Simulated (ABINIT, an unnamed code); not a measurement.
# Quasiparticle gap of RbH (Fm-3m) in ABINIT, part 3 of 3

Wanted: ground state, empty states, screening and self-energy for RbH (Fm-3m).

ABINIT 10.8.3.22 (patched build); LDA and many-body steps on it, plane waves. Known limits of the many-body steps: not at the basis limit; no spin-orbit coupling.

So far. Step 4 (Empty states on the mesh, 4×4×4 mesh, 141 bands): On this mesh the gap is 2.536 eV. Step 5 (Screening, 4×4×4 mesh, 129 bands, screening to 176.9 eV): Local fields lower ε∞ by 13 %.

The database entry behind the starting cell differs from later determinations by our own check (0.1 to 0.3 % short, probably kX units), so it need not match the best structure at ambient conditions.

### Step 6. Self-energy, 4×4×4 mesh, 129 bands, screening to 176.9 eV

The self-energy is evaluated for the states that the input lists, and the levels follow from it, in one-shot runs by the linearised quasiparticle equation.

This step: G0W0 on LDA, plane waves, norm-conserving pseudopotentials.

Input file run.abi:

```
acell 3*1.0 Angstrom
rprim 
  -0.000000000000 3.018500000000 3.018500000000
  3.018500000000 -0.000000000000 3.018500000000
  3.018500000000 3.018500000000 0.000000000000
ntypat 2
znucl 37 1
natom 2
typat 1 2
xred 
  0.000000000000 0.000000000000 0.000000000000
  0.500000000000 0.500000000000 0.500000000000
pp_dirpath "pseudos"
pseudos "Rb.upf, H.upf"
ecut 31
ngkpt 4 4 4
nshiftk 1
shiftk 0 0 0
kptopt 1
chksymbreak 0
istwfk *1
occopt 1
irdwfk 1
optdriver 4
nband 129
gwcalctyp 0
ecutsigx 31
symsigma 1
nkptgw 2
kptgw 
  0.5000000000 0.0000000000 0.0000000000
  0.0000000000 0.0000000000 0.0000000000
bdgw 
  3 8
  2 9
ecuteps 6.5
irdscr 1
ppmodel 1
indata_prefix "in"
outdata_prefix "out"
tmpdata_prefix "tmp"
```

Started as:

```bash
$ abinit run.abi > log
```

Numbers of over 12 decimals in the logs are rounded to 6 here.

The log of the run:

```text
.Version 10.8.3.22 of ABINIT. v10.8.2 released Aug 2026.

 Symmetries : space group Fm -3 m (#225); Bravais cF (face-center cubic)
[... echo of the input left out ...]
== DATASET  1 ==================================================================
-   mpi_nproc: 1, omp_nthreads: -1 (-1 if OMP is not activated)

--- !DatasetInfo
iteration_state: {dtset: 1, }
dimensions: {natom: 2, nkpt: 8, mband: 129, nsppol: 1, nspinor: 1, nspden: 1, mpw: 3119, }
cutoff_energies: {ecut:  31.0, pawecutdg:  -1.0, }
electrons: {nelect:   1.00000000E+01, charge:   0.00000000E+00, occopt:   1.00000000E+00, tsmear:   1.00000000E-02, }

 SIGMA: Calculation of the GW corrections

 Based on a program developped by R.W. Godby, V. Olevano, G. Onida, and L. Reining.
 Incorporated in ABINIT by V. Olevano, G.-M. Rignanese, and M. Torrent.
.Using double precision arithmetic ; gwpc =  8

[... cell and pseudopotentials left out ...]
--------------------------------------------------------------------------------

 ==== K-mesh for the wavefunctions ====
 Number of points in the irreducible wedge :     8
[... list of points left out ...]
 Together with 48 symmetry operations and time-reversal symmetry
 yields    64 points in the full Brillouin Zone.

 ==== Q-mesh for screening function ====
 Number of points in the irreducible wedge :     8
[... list of points left out ...]
 Together with 48 symmetry operations and time-reversal symmetry
 yields    64 points in the full Brillouin Zone.

 vcoul_init : cutoff-mode = AUXILIARY_FUNCTION
 q-points for optical limit:   1
     1)      0.000010    0.000020    0.000030
 setmesh: FFT mesh size selected  =    45x   45x   45
          total number of points  =        91125

 Number of electrons calculated from density =   10.0000; Expected =   10.0000
 average of density, n =  0.026940
 r_s =    2.0694
 omega_plasma =   15.8327 [eV]

 === KS Band Gaps ===
  >>>> For spin  1
   Minimum direct gap =   2.5356 [eV], located at k-point      :   0.5000  0.0000  0.0000
   Fundamental gap    =   2.5356 [eV], Top of valence bands at :   0.5000  0.0000  0.0000
                                       Bottom of conduction at :   0.5000  0.0000  0.0000
 SIGMA fundamental parameters:
 PLASMON POLE MODEL  1
 number of plane-waves for SigmaX                 3119
 number of plane-waves for SigmaC and W            283
 number of plane-waves for wavefunctions          3119
 number of bands                                   129
 number of independent spin polarizations            1
 number of spinorial components                      1
 number of k-points in IBZ                           8
 number of q-points in IBZ                           8
 number of symmetry operations                      48
 number of k-points in BZ                           64
 number of q-points in BZ                           64
 number of frequencies for dSigma/dE                 9
 frequency step for dSigma/dE [eV]                0.25
 number of omega for Sigma on real axis              0
 max omega for Sigma on real axis  [eV]           0.00
 zcut for avoiding poles [eV]                     0.10

 EPSILON^-1 parameters (SCR file):
 dimension of the eps^-1 matrix on file            283
 dimension of the eps^-1 matrix used               283
 number of plane-waves for wavefunctions          3119
 number of bands                                   129
 number of q-points in IBZ                           8
 number of frequencies                               2
 number of real frequencies                          1
 number of imag frequencies                          1

 matrix elements of self-energy operator (all in [eV])

 Perturbative Calculation

--- !SelfEnergy_ee
iteration_state: {dtset: 1, }
kpoint     : [   0.500,    0.000,    0.000, ]
spin       : 1
KS_gap     :    2.536
QP_gap     :    5.102
Delta_QP_KS:    2.567
data: !SigmaeeData |
     Band     E0 <VxcDFT>   SigX SigC(E0)      Z dSigC/dE  Sig(E)    E-E0       E
        3 -10.629 -15.147 -20.890   2.802   0.772  -0.295 -17.418  -2.270 -12.900
        4 -10.629 -15.147 -20.890   2.802   0.772  -0.295 -17.418  -2.270 -12.900
        5  -0.550 -10.050 -13.445   1.303   0.780  -0.282 -11.682  -1.631  -2.181
        6   1.985  -6.866  -2.799  -2.946   0.835  -0.197  -5.930   0.936   2.921
        7   5.472  -8.410  -3.519  -3.264   0.825  -0.212  -7.067   1.343   6.815
        8   5.472  -8.410  -3.519  -3.264   0.825  -0.212  -7.067   1.343   6.815

--- !SelfEnergy_ee
iteration_state: {dtset: 1, }
kpoint     : [   0.000,    0.000,    0.000, ]
spin       : 1
KS_gap     :    8.543
QP_gap     :   10.868
Delta_QP_KS:    2.325
data: !SigmaeeData |
     Band     E0 <VxcDFT>   SigX SigC(E0)      Z dSigC/dE  Sig(E)    E-E0       E
        2 -10.571 -15.220 -20.959   2.798   0.775  -0.291 -17.498  -2.278 -12.849
        3 -10.571 -15.220 -20.959   2.798   0.775  -0.291 -17.498  -2.278 -12.849
        4 -10.571 -15.220 -20.959   2.798   0.775  -0.291 -17.498  -2.278 -12.849
        5  -2.552  -8.347 -12.018   1.631   0.774  -0.292  -9.925  -1.578  -4.130
        6   5.991  -9.057  -4.545  -3.564   0.788  -0.269  -8.310   0.747   6.738
        7   6.044  -8.470  -3.307  -3.435   0.820  -0.219  -7.052   1.418   7.462
        8   6.044  -8.470  -3.307  -3.435   0.820  -0.219  -7.052   1.418   7.462
        9   6.044  -8.470  -3.307  -3.435   0.820  -0.219  -7.052   1.418   7.462

== END DATASET(S) ==============================================================
================================================================================

 -outvars: echo values of variables after computation  --------
           etotal      0.0000000000E+00
            nband         129
             nkpt           8
          spgroup         225
 [... the other variables as echoed above ...]

 Calculation completed.
```

This step gave:

```yaml
g0w0_gap_on_the_points_computed: 5.102 eV
starting_gap_on_the_mesh: 2.536 eV
k_of_the_valence_top: 0.5, 0, 0
k_of_the_conduction_bottom: 0.5, 0, 0
z_at_the_valence_top: 0.78
z_at_the_conduction_bottom: 0.835
least_direct_g0w0_gap_on_the_computed_points: 5.102 eV
```

The gap on the mesh goes from 2.54 eV to 5.10 eV, a correction of +2.57 eV.

Limits: finite bands, cutoff and mesh; no spin-orbit coupling. v1 is the top filled band, c1 the lowest empty one. The levels before and after the correction (eV, zero at the valence-band top of each column):

|  | conduction bottom | valence top |
| --- | --- | --- |
| Kohn-Sham | 2.54 | 0.00 |
| G0W0 | 5.10 | 0.00 |

|  | level | energy (eV) |
| --- | --- | --- |
| Kohn-Sham | (0.5 0 0) v3-v2 | -10.079 |
| Kohn-Sham | (0.5 0 0) v1 | 0.000 |
| Kohn-Sham | (0.5 0 0) c1 | 2.536 |
| Kohn-Sham | (0.5 0 0) c2-c3 | 6.023 |
| G0W0 | (0.5 0 0) v3-v2 | -10.719 |
| G0W0 | (0.5 0 0) v1 | 0.000 |
| G0W0 | (0.5 0 0) c1 | 5.102 |
| G0W0 | (0.5 0 0) c2-c3 | 8.996 |

### Step 8. Results

- LDA gap: 2.54 eV, direct
- G0W0 gap on the mesh: 5.10 eV
- GW settings: 4×4×4 mesh, 129 bands, screening to 176.9 eV, Godby-Needs plasmon pole
- known limits: not at the basis limit; no spin-orbit coupling

In words: G0W0 moves the gap on the mesh from 2.54 eV to 5.10 eV (+2.57 eV), with Z of 0.78 and 0.83 at the edges. Local fields lower the RPA ε∞ on this mesh from 3.32 to 2.90. Only 2 of the mesh's irreducible points were corrected, so a valley elsewhere could overtake. The dearest step here is «empty states on the mesh». Bands and cutoff are finite, so the gap is not at the basis limit. The miss can reach some tenths of an eV and take either sign; the mesh is an error of its own. In the G0W0 run levels were corrected at 2 k points alone, so a gap called «on the mesh» is the least over those, and an edge elsewhere would be missed. The many-body steps are scalar-relativistic: spin-orbit coupling is not in them.

[Paths, hosts, dates, memory and timing lines, banners, echoed tables and standing remarks are left out of the program output.]

[Logs are printed without paths, hosts, clocks, repeated set-up lines and the standing remarks that a program may print on its own settings, such as how far it seeks lower states.]

[Runs of the session that timed out or met a known fault of the program may be left out.]

[Hosts, paths, dates, database ids (printed as entryN), source tags and the programs' standing remarks are cut or masked in the printed files.]

[G0W0 gaps are taken among the corrected bands and points alone; a level outside them can change the order at an edge.]

[Where the unnamed code stands beside ABINIT at settings called matched, ABINIT's density can come from a denser mesh and the files from another edition; pairs whose starting gaps differed by over 0.03 eV were left out, so agreement reads better than it is.]
